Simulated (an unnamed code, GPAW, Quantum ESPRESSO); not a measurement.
# Monolayer T-SnO2: surface electronic structure, part 3 of 8

How far below the vacuum do the levels of monolayer T-SnO2 lie, and where along the normal do they sit? Spin–orbit coupling is left out of the bands unless a step names it.

unnamed code, Quantum ESPRESSO 7.5 and GPAW 26.7.0; DFT, LDA, plane-wave PAW, default files, scalar-relativistic (the session's first sound run).

So far, gap on the k-mesh (eV): step 2 (the crystal that the slab is cut from) 1.96.

**5. The same cell in Quantum ESPRESSO**

This step: DFT, LDA, plane waves, ultrasoft GBRV pseudopotentials, scalar-relativistic (Quantum ESPRESSO 7.5).

The main run's cell is run in Quantum ESPRESSO, with other potentials, to see which digits hang on the program.

scf.in reads:

```
&control
  calculation = 'scf'
  prefix = 'pes'
  outdir = './tmp'
  pseudo_dir = './pp'
  tprnfor = .true.
/
&system
  ibrav = 0
  nat = 3
  ntyp = 2
  ecutwfc = 40.0
  ecutrho = 200.0
  occupations = 'smearing'
  nbnd = 21
  smearing = 'fd'
  degauss = 0.00147
/
&electrons
  conv_thr = 3e-09
  mixing_beta = 0.3
  electron_maxstep = 120
  mixing_mode = 'local-TF'
/
ATOMIC_SPECIES
O 15.9990 o_lda_v1.2.uspp.F.UPF
Sn 118.7100 sn_lda_v1.4.uspp.F.UPF
CELL_PARAMETERS angstrom
 3.230575617 -0.000000000 0.000000000
 -1.615287808 2.797760553 0.000000000
 0.000000000 0.000000000 17.031603851
ATOMIC_POSITIONS crystal
O 0.333333333 0.666666667 0.556379506
Sn -0.000000000 -0.000000000 0.500000000
O 0.666666667 0.333333333 0.443620494
K_POINTS automatic
12 12 1 0 0 0
```

Started as:

```console
> OMP_NUM_THREADS=1 mpirun -n 8 pw.x -nk 8 -in scf.in > scf.out
```

The program printed:

```text
Program PWSCF v.7.5 starts

     This program is part of the open-source Quantum ESPRESSO suite
     for quantum simulation of materials; please cite
         "P. Giannozzi et al., J. Phys.:Condens. Matter 21 395502 (2009);
         "P. Giannozzi et al., J. Phys.:Condens. Matter 29 465901 (2017);
         "P. Giannozzi et al., J. Chem. Phys. 152 154105 (2020);
          URL
     in publications or presentations arising from this work. More details at

     Parallel version (MPI & OpenMP), running on       8 processor cores
     Number of MPI processes:                 8
     Threads/MPI process:                     1

     MPI processes distributed on     1 nodes
     273935 MiB available memory on the printing compute node when the environment starts

     Current dimensions of program PWSCF are:
     Max number of different atomic species (ntypx) = 10
     Max number of k-points (npk) =  40000
     Max angular momentum in pseudopotentials (lmaxx) =  4
     Message from routine setup:
     using ibrav=0 with symmetry is DISCOURAGED, use correct ibrav instead

     K-points division:     npool     =       8
     Subspace diagonalization in iterative solution of the eigenvalue problem:
     a serial algorithm will be used

     G-vector sticks info
     --------------------
     sticks:   dense  smooth     PW     G-vecs:    dense   smooth      PW
     Sum         511     421    121                49651    35613    6035

     Using Slab Decomposition

     bravais-lattice index     =            0
     lattice parameter (alat)  =       6.1049  a.u.
     unit-cell volume          =    1038.8255 (a.u.)^3
     number of atoms/cell      =            3
     number of atomic types    =            2
     number of electrons       =        26.00
     number of Kohn-Sham states=           21
     kinetic-energy cutoff     =      40.0000  Ry
     charge density cutoff     =     200.0000  Ry
     scf convergence threshold =      3.0E-09
     mixing beta               =       0.3000
     number of iterations used =            8  local-TF  mixing
     Exchange-correlation=  SLA  PZ   NOGX NOGC
                           (   1   1   0   0   0   0   0)

     celldm(1)=   6.104903  celldm(2)=   0.000000  celldm(3)=   0.000000
     celldm(4)=   0.000000  celldm(5)=   0.000000  celldm(6)=   0.000000

     crystal axes: (cart. coord. in units of alat)
               a(1) = (   1.000000  -0.000000   0.000000 )
               a(2) = (  -0.500000   0.866025   0.000000 )
               a(3) = (   0.000000   0.000000   5.272003 )

     reciprocal axes: (cart. coord. in units 2 pi/alat)
               b(1) = (  1.000000  0.577350 -0.000000 )
               b(2) = (  0.000000  1.154701 -0.000000 )
               b(3) = ( -0.000000 -0.000000  0.189681 )

     PseudoPot. # 1 for O  read from file:
     ./pp/o_lda_v1.2.uspp.F.UPF
     Pseudo is Ultrasoft + core correction, Zval =  6.0
     Generated by new atomic code, or converted to UPF format
     Using radial grid of  737 points,  5 beta functions with:
                l(1) =   0
                l(2) =   0
                l(3) =   1
                l(4) =   1
                l(5) =   2
     Q(r) pseudized with  8 coefficients,  rinner =    0.900   0.900   0.900
                                                       0.900   0.900

     PseudoPot. # 2 for Sn read from file:
     ./pp/sn_lda_v1.4.uspp.F.UPF
     Pseudo is Ultrasoft + core correction, Zval = 14.0
     Generated by new atomic code, or converted to UPF format
     Using radial grid of  891 points,  6 beta functions with:
                l(1) =   0
                l(2) =   0
                l(3) =   1
                l(4) =   1
                l(5) =   2
                l(6) =   2
     Q(r) pseudized with  8 coefficients,  rinner =    1.350   1.350   1.350
                                                       1.350   1.350

     atomic species   valence    mass     pseudopotential
     O                 6.00    15.99900     O ( 1.00)
     Sn               14.00   118.71000     Sn( 1.00)

     12 Sym. Ops., with inversion, found

   Cartesian axes

     site n.     atom                  positions (alat units)
         1        O      tau(   1) = (  -0.0000000   0.5773503   2.9332343  )
         2        Sn     tau(   2) = (   0.0000000   0.0000000   2.6360014  )
         3        O      tau(   3) = (   0.5000000   0.2886751   2.3387685  )

     number of k points=    19  Fermi-Dirac smearing, width (Ry)=  0.0015
                       cart. coord. in units 2pi/alat
        k(    1) = (   0.0000000   0.0000000   0.0000000), wk =   0.0138889
        k(    2) = (   0.0000000   0.0962250   0.0000000), wk =   0.0833333
        k(    3) = (   0.0000000   0.1924501   0.0000000), wk =   0.0833333
        k(    4) = (   0.0000000   0.2886751   0.0000000), wk =   0.0833333
        k(    5) = (   0.0000000   0.3849002   0.0000000), wk =   0.0833333
        k(    6) = (   0.0000000   0.4811252   0.0000000), wk =   0.0833333
        k(    7) = (   0.0000000  -0.5773503   0.0000000), wk =   0.0416667
        k(    8) = (   0.0833333   0.1443376   0.0000000), wk =   0.0833333
        k(    9) = (   0.0833333   0.2405626   0.0000000), wk =   0.1666667
        k(   10) = (   0.0833333   0.3367877   0.0000000), wk =   0.1666667
        k(   11) = (   0.0833333   0.4330127   0.0000000), wk =   0.1666667
        k(   12) = (   0.0833333   0.5292377   0.0000000), wk =   0.1666667
        k(   13) = (   0.1666667   0.2886751   0.0000000), wk =   0.0833333
        k(   14) = (   0.1666667   0.3849002   0.0000000), wk =   0.1666667
        k(   15) = (   0.1666667   0.4811252   0.0000000), wk =   0.1666667
        k(   16) = (   0.1666667   0.5773503   0.0000000), wk =   0.0833333
        k(   17) = (   0.2500000   0.4330127   0.0000000), wk =   0.0833333
        k(   18) = (   0.2500000   0.5292377   0.0000000), wk =   0.1666667
        k(   19) = (   0.3333333   0.5773503   0.0000000), wk =   0.0277778

     Dense  grid:    49651 G-vectors     FFT dimensions: (  27,  27, 150)

     Smooth grid:    35613 G-vectors     FFT dimensions: (  25,  25, 135)

     Initial potential from superposition of free atoms

     starting charge      25.0000, renormalised to      26.0000

     negative rho (up, down):  2.479E-04 0.000E+00
     Starting wfcs are   17 randomized atomic wfcs +    4 random wfcs

     Self-consistent Calculation

[...]
Davidson diagonalization with overlap
     ethr =  1.58E-06,  avg # of iterations =  9.3

     negative rho (up, down):  3.790E-04 0.000E+00

     total energy              =    -223.49844274 Ry
     estimated scf accuracy    <       0.00002917 Ry

     iteration # 13     ecut=    40.00 Ry     beta= 0.30
     Davidson diagonalization with overlap
     ethr =  1.12E-07,  avg # of iterations =  5.2

     negative rho (up, down):  4.679E-04 0.000E+00

     total energy              =    -223.49844530 Ry
     estimated scf accuracy    <       0.00000675 Ry

     iteration # 14     ecut=    40.00 Ry     beta= 0.30
     Davidson diagonalization with overlap
     ethr =  2.60E-08,  avg # of iterations =  2.2

     negative rho (up, down):  2.273E-04 0.000E+00

     total energy              =    -223.49844715 Ry
     estimated scf accuracy    <       0.00000324 Ry

     iteration # 15     ecut=    40.00 Ry     beta= 0.30
     Davidson diagonalization with overlap
     ethr =  1.24E-08,  avg # of iterations =  2.6

     negative rho (up, down):  2.263E-04 0.000E+00

     total energy              =    -223.49844773 Ry
     estimated scf accuracy    <       0.00000006 Ry

     iteration # 16     ecut=    40.00 Ry     beta= 0.30
     Davidson diagonalization with overlap
     ethr =  2.46E-10,  avg # of iterations =  3.3

     negative rho (up, down):  2.222E-04 0.000E+00

     total energy              =    -223.49844776 Ry
     estimated scf accuracy    <          8.0E-09 Ry

     iteration # 17     ecut=    40.00 Ry     beta= 0.30
     Davidson diagonalization with overlap
     ethr =  3.08E-11,  avg # of iterations =  3.5

     negative rho (up, down):  2.168E-04 0.000E+00

     total energy              =    -223.49844777 Ry
     estimated scf accuracy    <          5.0E-09 Ry

     iteration # 18     ecut=    40.00 Ry     beta= 0.30
     Davidson diagonalization with overlap
     ethr =  1.92E-11,  avg # of iterations =  2.0

     negative rho (up, down):  2.182E-04 0.000E+00

     End of self-consistent calculation

          k = 0.0000 0.0000 0.0000 (  4433 PWs)   bands (ev):

   -24.3305 -24.0520 -24.0520 -23.8285 -23.8285 -22.1621 -20.2336  -7.7897
    -5.8085  -5.8085  -5.3464  -5.3464  -5.1807  -1.9543   1.1994   3.5419
     3.7934   4.4950   5.6438   6.5996   7.0606

          k = 0.0000 0.0962 0.0000 (  4417 PWs)   bands (ev):

   -24.2978 -24.1094 -24.0365 -23.8429 -23.8286 -22.1170 -20.1223  -7.9771
    -6.1956  -6.0336  -5.5762  -5.2249  -4.9119  -1.5884   1.4160   3.6535
     3.9325   4.5648   5.7749   6.1945   7.2817

          k = 0.0000 0.1925 0.0000 (  4401 PWs)   bands (ev):

   -24.3158 -24.1612 -23.9982 -23.8691 -23.8246 -21.9738 -19.8401  -8.5617
    -6.8910  -6.4583  -5.7312  -5.0744  -4.7383  -0.7662   1.9228   3.9447
     4.3483   4.7117   5.7766   6.1693   7.6426

          k = 0.0000 0.2887 0.0000 (  4427 PWs)   bands (ev):

   -24.5139 -24.0570 -23.9612 -23.8885 -23.8026 -21.7273 -19.5003  -9.3981
    -7.5653  -6.9146  -5.7672  -4.9747  -4.6531   0.0955   2.3767   4.2710
     4.9733   5.1123   5.9727   6.8230   8.0853

          k = 0.0000 0.3849 0.0000 (  4428 PWs)   bands (ev):

   -24.7031 -23.9893 -23.9460 -23.8695 -23.7575 -21.4082 -19.2168 -10.1945
    -8.1641  -7.3122  -5.7052  -4.9165  -4.6239   0.6858   2.6062   4.7927
     5.7387   6.0000   6.5562   7.7084   7.8588

          k = 0.0000 0.4811 0.0000 (  4452 PWs)   bands (ev):

   -24.8315 -23.9845 -23.9447 -23.8175 -23.7137 -21.1113 -19.0594 -10.7400
    -8.5935  -7.5812  -5.6188  -4.8867  -4.6316   0.9024   2.8018   5.4323
     6.4963   7.0383   7.3454   7.8239   8.7137

          k = 0.0000-0.5774 0.0000 (  4460 PWs)   bands (ev):

   -24.8766 -23.9875 -23.9455 -23.7954 -23.6962 -20.9843 -19.0177 -10.9308
    -8.7516  -7.6761  -5.5790  -4.8776  -4.6415   0.9361   2.8957   5.7314
     6.7235   7.8750   8.2140   8.4629   8.4802

          k = 0.0833 0.1443 0.0000 (  4418 PWs)   bands (ev):

   -24.2454 -24.2175 -24.0027 -23.8617 -23.8274 -22.0205 -19.9271  -8.3622
    -6.6970  -6.4138  -5.5304  -5.2290  -4.7667  -1.0020   1.7891   3.8550
     4.2114   4.6652   5.8300   6.0375   7.5367

          k = 0.0833 0.2406 0.0000 (  4411 PWs)   bands (ev):

[...]
4.7565   4.8607   5.8228   6.5613   7.5483

          k = 0.0833 0.3368 0.0000 (  4430 PWs)   bands (ev):

[...]
5.4161   5.6006   6.2986   7.3274   7.8039

          k = 0.0833 0.4330 0.0000 (  4446 PWs)   bands (ev):

[...]
6.2413   6.5910   6.9951   7.6579   8.1875

          k = 0.0833 0.5292 0.0000 (  4451 PWs)   bands (ev):

[...]
6.7318   7.5914   7.8521   8.1269   8.4943

          k = 0.1667 0.2887 0.0000 (  4408 PWs)   bands (ev):

[...]
5.3111   5.4433   6.2068   7.1939   7.6851

          k = 0.1667 0.3849 0.0000 (  4441 PWs)   bands (ev):

[...]
6.0830   6.3370   6.8553   7.4611   7.9746

          k = 0.1667 0.4811 0.0000 (  4450 PWs)   bands (ev):

[...]
6.7897   7.2637   7.4282   7.8013   8.3430

          k = 0.1667 0.5774 0.0000 (  4460 PWs)   bands (ev):

   -24.7614 -24.1436 -23.9474 -23.8059 -23.7701 -20.5557 -19.1864 -11.0412
    -8.4931  -8.0090  -6.2484  -4.8167  -4.5314   1.3950   3.8133   5.7353
     6.9034   7.5711   8.0003   8.4067   8.8355

          k = 0.2500 0.4330 0.0000 (  4450 PWs)   bands (ev):

   -24.6469 -24.2521 -23.9008 -23.8840 -23.7576 -20.6398 -19.2296 -10.8416
    -8.4966  -7.6906  -6.4605  -4.8960  -4.4744   1.4610   4.1874   4.9592
     6.8919   7.0678   7.2691   7.6718   8.3089

          k = 0.2500 0.5292 0.0000 (  4462 PWs)   bands (ev):

   -24.6389 -24.3196 -23.9016 -23.8419 -23.7926 -20.2266 -19.3728 -11.1127
    -8.3502  -8.0247  -6.7800  -4.7434  -4.5079   1.6734   4.5392   5.6279
     6.8357   7.4632   7.7881   8.6995   8.8234

          k = 0.3333 0.5774 0.0000 (  4482 PWs)   bands (ev):

   -24.4951 -24.4951 -23.8523 -23.8523 -23.8332 -19.7434 -19.7434 -11.2062
    -8.1425  -8.1425  -7.1182  -4.5960  -4.5960   1.8142   4.9222   6.1765
     6.1765   7.9583   8.0873   8.0873   9.8997

     the Fermi energy is    -3.0914 ev

!    total energy              =    -223.49844777 Ry
     estimated scf accuracy    <          3.6E-10 Ry
     smearing contrib. (-TS)   =       0.00000000 Ry
     internal energy E=F+TS    =    -223.49844777 Ry

     The total energy is F=E-TS. E is the sum of the following terms:
     one-electron contribution =   -1043.23439827 Ry
     hartree contribution      =     529.22201206 Ry
     xc contribution           =     -56.93723481 Ry
     ewald contribution        =     347.45117325 Ry

     convergence has been achieved in  18 iterations

     negative rho (up, down):  2.182E-04 0.000E+00

     Forces acting on atoms (cartesian axes, Ry/au):

     atom    1 type  1   force =     0.00000000    0.00000000    0.00272645
     atom    2 type  2   force =     0.00000000    0.00000000    0.00000000
     atom    3 type  1   force =     0.00000000    0.00000000   -0.00272645

     Total force =     0.003856     Total SCF correction =     0.000012

     XML data file, charge density, pseudopotentials, collected wavefunctions

     Called by init_run:

     Called by electrons:

     Called by c_bands:

     Called by *egterg:

     Called by h_psi:

     General routines

     Parallel routines

=------------------------------------------------------------------------------=
   JOB DONE.
=------------------------------------------------------------------------------=
```

This step gave:

* free energy: -3040.8513 eV
* Fermi energy: -3.091 eV
* gap on the k-mesh: 2.520 eV

**6. Quantum ESPRESSO: planar potential**

pp.x writes the bare plus Hartree potential and average.x takes its planar mean, whose flat part in the vacuum is the vacuum level.

pp.in reads:

```
&inputpp
  prefix = 'pes'
  outdir = './tmp'
  filplot = 'v.dat'
  plot_num = 11
/
```

average.in reads:

```
1
v.dat
1.0
400
3
3.779
```

Started as:

```console
> OMP_NUM_THREADS=1 pp.x -in pp.in > pp.out
> OMP_NUM_THREADS=1 average.x < average.in > average.out
```

The program printed:

```text
[banner, memory and clock lines left out]
Program POST-PROC v.7.5 starts

          URL

     ./tmp/pes.save/

     IMPORTANT: XC functional enforced from input :
     Exchange-correlation= PZ
                           (   1   1   0   0   0   0   0)
     Any further DFT definition will be discarded
     Please, verify this is what you really want

     G-vector sticks info

     negative rho (up, down):  2.182E-04 0.000E+00

     Calling punch_plot, plot_num =  11
     Writing data to file  v.dat
     Message from routine chdens:
     namelist plot not found or invalid, exiting
```

This step gave:

```yaml
ionisation_potential_upper_face: 8.473 eV
upper_vacuum_level_less_the_lowest_empty_level_kohn_sham_affinity: 5.953 eV
ionisation_potential_lower_face: 8.473 eV
```

From the valence-band maximum. Table of planar mean, electrostatic potential by z:

```
z (Å)  planar mean, electrostatic potential (eV)
    0                                       8.47
    1                                       8.47
    2                                       8.47
    3                                       8.47
    4                                       8.47
    5                                       8.47
    6                                       8.37
    7                                       4.77
    8                                      -10.9
    9                                      -11.2
   10                                       4.30
   11                                       8.36
   12                                       8.47
   13                                       8.47
   14                                       8.47
   15                                       8.47
   16                                       8.47
```

(Part 3 of 8 ends here.)

[Logs are printed without paths, hosts, clocks, repeated set-up lines and the standing remarks that a program may print on its own settings, such as how far it seeks lower states.]

[Hosts, paths, dates, database ids (printed as entryN), source tags and the programs' standing remarks are cut or masked in the printed files.]

[Maps of the electrostatic potential energy from the unnamed code leave out the sawtooth potential of an applied field or a dipole correction, so their vacuum need not be flat; work functions include it.]
